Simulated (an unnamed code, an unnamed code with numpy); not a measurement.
Computed results, one entry a study.

```
Carriers in Ga2O3
1.0
     6.13913   -1.52369    0.00854
     6.13913    1.52369    0.00854
    -1.38540    0.00000    5.64248
Ga O
4 6
Direct
  0.09045 0.09045 0.79526
  0.90955 0.90955 0.20474
  0.65876 0.65876 0.31441
  0.34124 0.34124 0.68559
  0.16525 0.16525 0.10945
  0.83475 0.83475 0.89055
  0.17323 0.17323 0.56279
  0.82677 0.82677 0.43721
  0.49626 0.49626 0.25596
  0.50374 0.50374 0.74404
# method: DFT PBEsol, scalar-relativistic, plane waves, PAW; PAW set soft_1
# program: the unnamed code and the unnamed code with numpy post-processing
# settings of one run: cutoff 600 eV, 8×8×4 k-mesh, fixed occupations, PAW set soft 1
# cost: 7 runs, 1.9 min in all on 8 threads of Arm Neoverse V1, shared host (the runs of this entry)
# notes: Semilocal functionals usually give gaps that are too small, and light masses that are too light along with them. Spin–orbit coupling is left out, which can shift and split bands of the heavier elements.
# gap: 2.224 eV, indirect
# valence-band maximum: k = (-0.55, -0.45, 0.5)
# conduction-band minimum: Γ
# electron masses (mₑ): 0.22, 0.229, 0.241
# hole masses (mₑ): 3.01, 3.33, 4.44
# hole valleys: 2
# Seebeck coefficient at 300 K, p-type 1e19 cm⁻³ (x, y, z): 569, 570, 587 µV/K
```

[Launcher and loader lines and one remark on files are left out of these logs.]

[Logs are printed without paths, hosts, clocks, repeated set-up lines and the standing remarks that a program may print on its own settings, such as how far it seeks lower states.]

[Hosts, paths, dates, database ids (printed as entryN), source tags and the programs' standing remarks are cut or masked in the printed files.]
